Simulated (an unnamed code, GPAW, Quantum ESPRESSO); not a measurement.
# Bands by layer and vacuum level of monolayer SnSeS

Aim: the bands that angle-resolved photoemission would see on monolayer SnSeS, and the vacuum level. Spin–orbit coupling is left out of the bands unless a step names it.

Calculated with the unnamed code, Quantum ESPRESSO 7.5 and GPAW 26.7.0; DFT, LDA, plane-wave PAW, default files, scalar-relativistic, in the first sound run; inputs show where later runs differ.

**1. Set-up**

It takes space group P3m1 (No. 156, trigonal). Conventional cell: a = 3.760 Å, b = 3.760 Å, c = 6.364 Å, α = 90.00°, β = 90.00°, γ = 120.00°. Sn has 3 S at 2.61 Å and 3 Se at 2.69 Å nearest. Se has 3 Sn at 2.69 Å nearest. S has 3 Sn at 2.61 Å nearest. Farther neighbours and most contacts between anions are not listed.

**2. The crystal that the slab is cut from**

The crystal itself, as given and without relaxation, is the reference for what the surface changes.

File input.yaml:

```yaml
crystal:
  lattice:
    - [3.76020271, 0.0, 0.0]
    - [-1.880101355, 3.2564310702, 0.0]
    - [0.0, 0.0, 6.36402501]
  atoms:
    - { symbol: Sn, position: [0.3333333333, 0.6666666667, 0.00764606] }
    - { symbol: Se, position: [0.0, 0.0, 0.7577104] }
    - { symbol: S, position: [0.6666666667, 0.3333333333, 0.23464454] }
kpoints:
  mp_grid: { grid: [12, 12, 4] }
scf:
  occupations: { method: fermi_dirac, width: 0.02 }
  n_extra_bands: 12
hamiltonian:
  xc: lda
  pseudopotentials: { kind: paw }
output:
  forces: true
  stress: true
  efg: { contact_densities: true }
  dos:
    projected: true
    de: 0.05
    e_range: [-30, 12]
    nscf_kmesh: { grid: [12, 12, 6] }
```

Launch:

```console
$ dft run input.yaml --threads 4 --pin off --max-ram 12288MiB --backend cpu --events-out ev --progress --plain --runs-dir out
```

Numbers of over 12 decimals in the logs are rounded to 6 here.

The program printed:

```text
scf.n_extra_bands = 12 over 18 filled bands (N_el = 36.0): the run solves 30 bands
Sn: output.efg is read without spin–orbit coupling, which moves field gradients at and beside such atoms by some per cent and up to a factor of two; PAW files take it under magnetization.noncollinear and magnetization.spin_orbit
Engine: dft, x86_64-unknown-linux-gnu
Pseudopotentials: kind: paw
Pseudopotential: Sn, paw, valence charge 14, recommended cutoff 420 eV (normal), Sn.paw
Pseudopotential: Se, paw, valence charge 16, recommended cutoff 420 eV (normal), Se.paw
Pseudopotential: S, paw, valence charge 6, recommended cutoff 420 eV (normal), S.paw
Functional definition: SPW92
  exchange = slater_x
  correlation = pw_c
Crystal: 3 atoms, lattice volume = 77.926 Å³
Basis set: ecut = 420 eV, 1533 PW (Γ)
Bands: 30, of which v1, the nominal top of the filled ones, is band 18 counted from 1 (17 counted from 0)
Symmetry: 6 space group operations
Space group: P3m1 (ITA 156), of the structure as read, at distance tolerance 4.3e-5 Å
k-points: 69 of 576 (time reversal used)
Non-local potential: Sn, projectors of the file, l = 0: 2, l = 1: 2, l = 2: 2, l = 3: 2
Non-local potential: Se, projectors of the file, l = 0: 2, l = 1: 2, l = 2: 3, l = 3: 1
Non-local potential: S, projectors of the file, l = 0: 2, l = 1: 2, l = 2: 2
PAW form: soft (Blöchl's): semilocal exchange-correlation on the pseudo side does not see the compensation charge
PAW frozen core: Sn, regenerated for the run's functional, and the local potential with it (the file was generated under x = pbe(κ = 0.804, μ = 0.219515), c = pbe(β = 0.066725))
PAW frozen core: Se, regenerated for the run's functional, and the local potential with it (the file was generated under x = pbe(κ = 0.804, μ = 0.219515), c = pbe(β = 0.066725))
PAW frozen core: S, regenerated for the run's functional, and the local potential with it (the file was generated under x = pbe(κ = 0.804, μ = 0.219515), c = pbe(β = 0.066725))
PAW one-centre angular grid: Sn, 590 points (default); XC on 64 Gauss nodes
PAW one-centre angular grid: Se, 590 points (default); XC on 64 Gauss nodes
PAW one-centre angular grid: S, 110 points (default); XC on 64 Gauss nodes
Initial density: superposition of atomic densities (neutral atoms: chi_scale 0, normalization atom), corrected by the library's trained network
Initial wavefunctions: pseudopotential atomic-orbital guess
Functional: x = slater, c = lda
SCF iter   1: F=—  HF=-12133.332023 eV  |F-HF|=—  |Δ(HF+E_count)|=         —  Δρ=6.42e-3  dr2=3.61e-2  ethr=1.77e-3  ⟨swp⟩=6.2  Hψ=10331  notcnv=0  defer=117
preconditioner: auto → Resta (q_TF=auto, 2.399 Å⁻¹)  ε∞=2.2  [insulator: Δε(μ)=0.871 eV  Ē_g=19.708 eV  σ=0.020 eV  W_gap=1.00  n_scr=22 (ndim 8)  ℏωp=21.4 eV  f_vac=0.101  D(μ)=0.00/eV (n_scr^D=0)  ε∞_Penn≈2.2]
SCF iter   2: F=—  HF=-12133.321158 eV  |F-HF|=—  |Δ(HF+E_count)|=   1.09e-2  Δρ=2.88e-3  dr2=4.09e-3  ethr=1.00e-4  ⟨swp⟩=2.0  Hψ=2996  notcnv=0  defer=460
SCF iter   3: F=—  HF=-12133.320003 eV  |F-HF|=—  |Δ(HF+E_count)|=   1.16e-3  Δρ=1.25e-3  dr2=8.72e-4  ethr=1.14e-5  ⟨swp⟩=2.0  Hψ=2873  notcnv=0  defer=461
SCF iter   4: F=—  HF=-12133.319837 eV  |F-HF|=—  |Δ(HF+E_count)|=   1.66e-4  Δρ=2.73e-4  dr2=5.40e-5  ethr=2.42e-6  ⟨swp⟩=2.1  Hψ=2812  notcnv=0  defer=461
SCF iter   5: F=—  HF=-12133.319835 eV  |F-HF|=—  |Δ(HF+E_count)|=   1.74e-6  Δρ=6.79e-5  dr2=7.34e-6  ethr=1.50e-7  ⟨swp⟩=2.0  Hψ=2839  notcnv=0  defer=461
SCF iter   6: F=—  HF=-12133.319833 eV  |F-HF|=—  |Δ(HF+E_count)|=   1.38e-6  Δρ=2.36e-5  dr2=5.58e-7  ethr=2.04e-8  ⟨swp⟩=2.0  Hψ=2849  notcnv=0  defer=461
SCF iter   7: F=-12133.319834 eV  HF=-12133.319834 eV  |F-HF|=2.93e-8  |Δ(HF+E_count)|=   2.46e-7  Δρ=7.35e-6  dr2=8.65e-8  ethr=2.78e-10  ⟨swp⟩=10.6  Hψ=11699  notcnv=0
SCF 1 converged in 7 iterations: F = -12133.319834 eV  dr2 = 8.65e-8
  greatest PAW one-centre occupation: 1.000 electrons in one spin orbital (limit 2), on the Se atom at site 1 (counted from 0), in its partial waves of l = 2
NSCF: frozen V_eff on 100 k-points
SCF converged after 7 iterations
Free energy (F): -12133.319834 eV
Harris-Foulkes:  -12133.319834 eV  (|F-HF|=2.93e-8)
Internal energy: -12133.319834 eV  (E = F + TS)
E sigma→0 (E₀):  -12133.319834 eV
Fermi energy:    6.607362 eV
--- Per-component energies (eV) ---
  E_band       = -536.012431
  E_kinetic    = 413.822639
  E_local      = -4420.104264  (includes V_loc(G=0)·N_el)
  E_nonlocal   = -585.989048
  E_hartree    = 2246.948994
  E_xc         = -576.792391
  E_vxc        = -282.630477  (∫ρ·V_xc dr)
  E_paw        = -6395.657706  (= ΣΔE_a)
  E_vpaw       = -155.018673  (= ΣTr[D̂ρ^β])
  E_aug_tail   = -0.000617  (compensation charges beyond the density's cutoff)
  E_ewald      = -2818.342898
  E_core_change = 2.795458  (= ΣΔE_core)
  E_smearing   = -0.000000  (= −TS)
  E_closure    = -0.000000  (closes the sum)
  Σ components = -12133.319834   (vs F -12133.319834, Δ=0.00e0)
--- Forces (eV/Å), atoms counted from 1 ---
  atom   1  Sn     0.00000000    -0.00000000    -0.02761457
  atom   2  Se     0.00000000    -0.00000000     0.08027201
  atom   3  S      0.00000000     0.00000000    -0.05261485
  max |Σ_I F_I| component: 4.26e-5 eV/Å
--- Stress (GPa, compression-positive) ---
       -2.567748       0.000000       0.000000
        0.000000      -2.567748       0.000000
        0.000000       0.000000      -1.797572
  P = ⅓ Tr σ = -2.3110 GPa (-23.110 kbar)
--- PAW observables at the nuclei: V_zz in 10²¹ V/m², potentials from the cell's mean, atoms counted from 1 ---
  atom   1  Sn V_zz =    +0.591060   η = 0.0000   by run symmetry: allowed
            electrostatic potential = -8168.774409 V   contact ρ = 1231399.642103 e/Å³
  atom   2  Se V_zz =    -6.182112   η = 0.0000   by run symmetry: allowed
            electrostatic potential = -4709.563421 V   contact ρ = 261636.408376 e/Å³
  atom   3  S  V_zz =    -6.342758   η = 0.0000   by run symmetry: allowed
            electrostatic potential = -1633.618617 V   contact ρ = 19608.839219 e/Å³
--- Band table (eV; the first three rows and the last of 69) ---
  k-point 0: bands = [... 14 lower, 5.2468, 5.8613, 6.1219, 6.1219, 7.3043, 9.2999, 10.9488, 10.9488, ... 8 higher]
  k-point 1: bands = [... 14 lower, 5.2387, 5.2387, 6.1460, 6.1460, 7.9580, 9.3125, 10.8705, 10.8705, ... 8 higher]
  k-point 2: bands = [... 14 lower, 5.2310, 5.2310, 6.1700, 6.1700, 8.3776, 9.3179, 10.7950, 10.7950, ... 8 higher]
  k-point 68: bands = [... 14 lower, 2.3164, 2.6647, 5.5627, 5.7196, 8.5152, 11.0331, 11.0826, 12.6038, ... 8 higher]
```

The job ended after 15 s (4 threads of AMD EPYC 7R43, shared host; peak memory 0.67 GiB; 32 s of CPU time).

Numbers from this step:

```yaml
free_energy: -12133.3198 eV
fermi_energy: 6.607 eV
symmetry_operations: 6
pressure: -2.311 GPa
gap_on_the_k_mesh: 0.8387 eV
zero_of_energy: valence-band maximum
share_of_occupied_states_in_no_projected_shell: 0.005 of the occupied states in the window
```

The spectra weight each projected shell by its atomic cross section (Dirac–Hartree–Slater) and angular factor, for linear light with the analyser at 30° from the polarisation. Broadening, on top of any smearing of the DOS itself: a Gaussian of 0.45 eV and a Lorentzian of 0.2 eV plus 0 times the binding energy (full widths), Fermi edge at 300 K. Curves are cut 10 eV under the photon energy, above any shell that the free atom's threshold puts out of reach, or at the lower edge of the window: 10.4 eV at 21.2 eV, 22.6 eV at 60 eV, 22.6 eV at 150 eV, 22.6 eV at 1486.7 eV and 22.6 eV at 9251.7 eV. Dipole terms alone, which is rough above 3 keV; no background, satellites or final-state effects.

How the area divides among the shells (%):

```csv
shell,21.2 eV,60 eV,150 eV,1486.7 eV,9251.7 eV
Sn 5s,0.0,0.3,3.9,2.1,13.0
Sn 5p,6.6,0.1,1.4,1.8,5.1
Sn 4d,0.0,94.8,12.5,77.1,37.1
Se 4s,0.0,0.7,11.1,5.2,25.1
Se 4p,60.4,0.4,10.2,7.0,8.7
S 3s,0.0,1.4,18.1,4.6,10.4
S 3p,33.0,2.4,42.8,2.3,0.7
```

[end of part 1 of 9]

[Logs are printed without paths, hosts, clocks, repeated set-up lines and the standing remarks that a program may print on its own settings, such as how far it seeks lower states.]

[Hosts, paths, dates, database ids (printed as entryN), source tags and the programs' standing remarks are cut or masked in the printed files.]

[Maps of the electrostatic potential energy from the unnamed code leave out the sawtooth potential of an applied field or a dipole correction, so their vacuum need not be flat; work functions include it.]
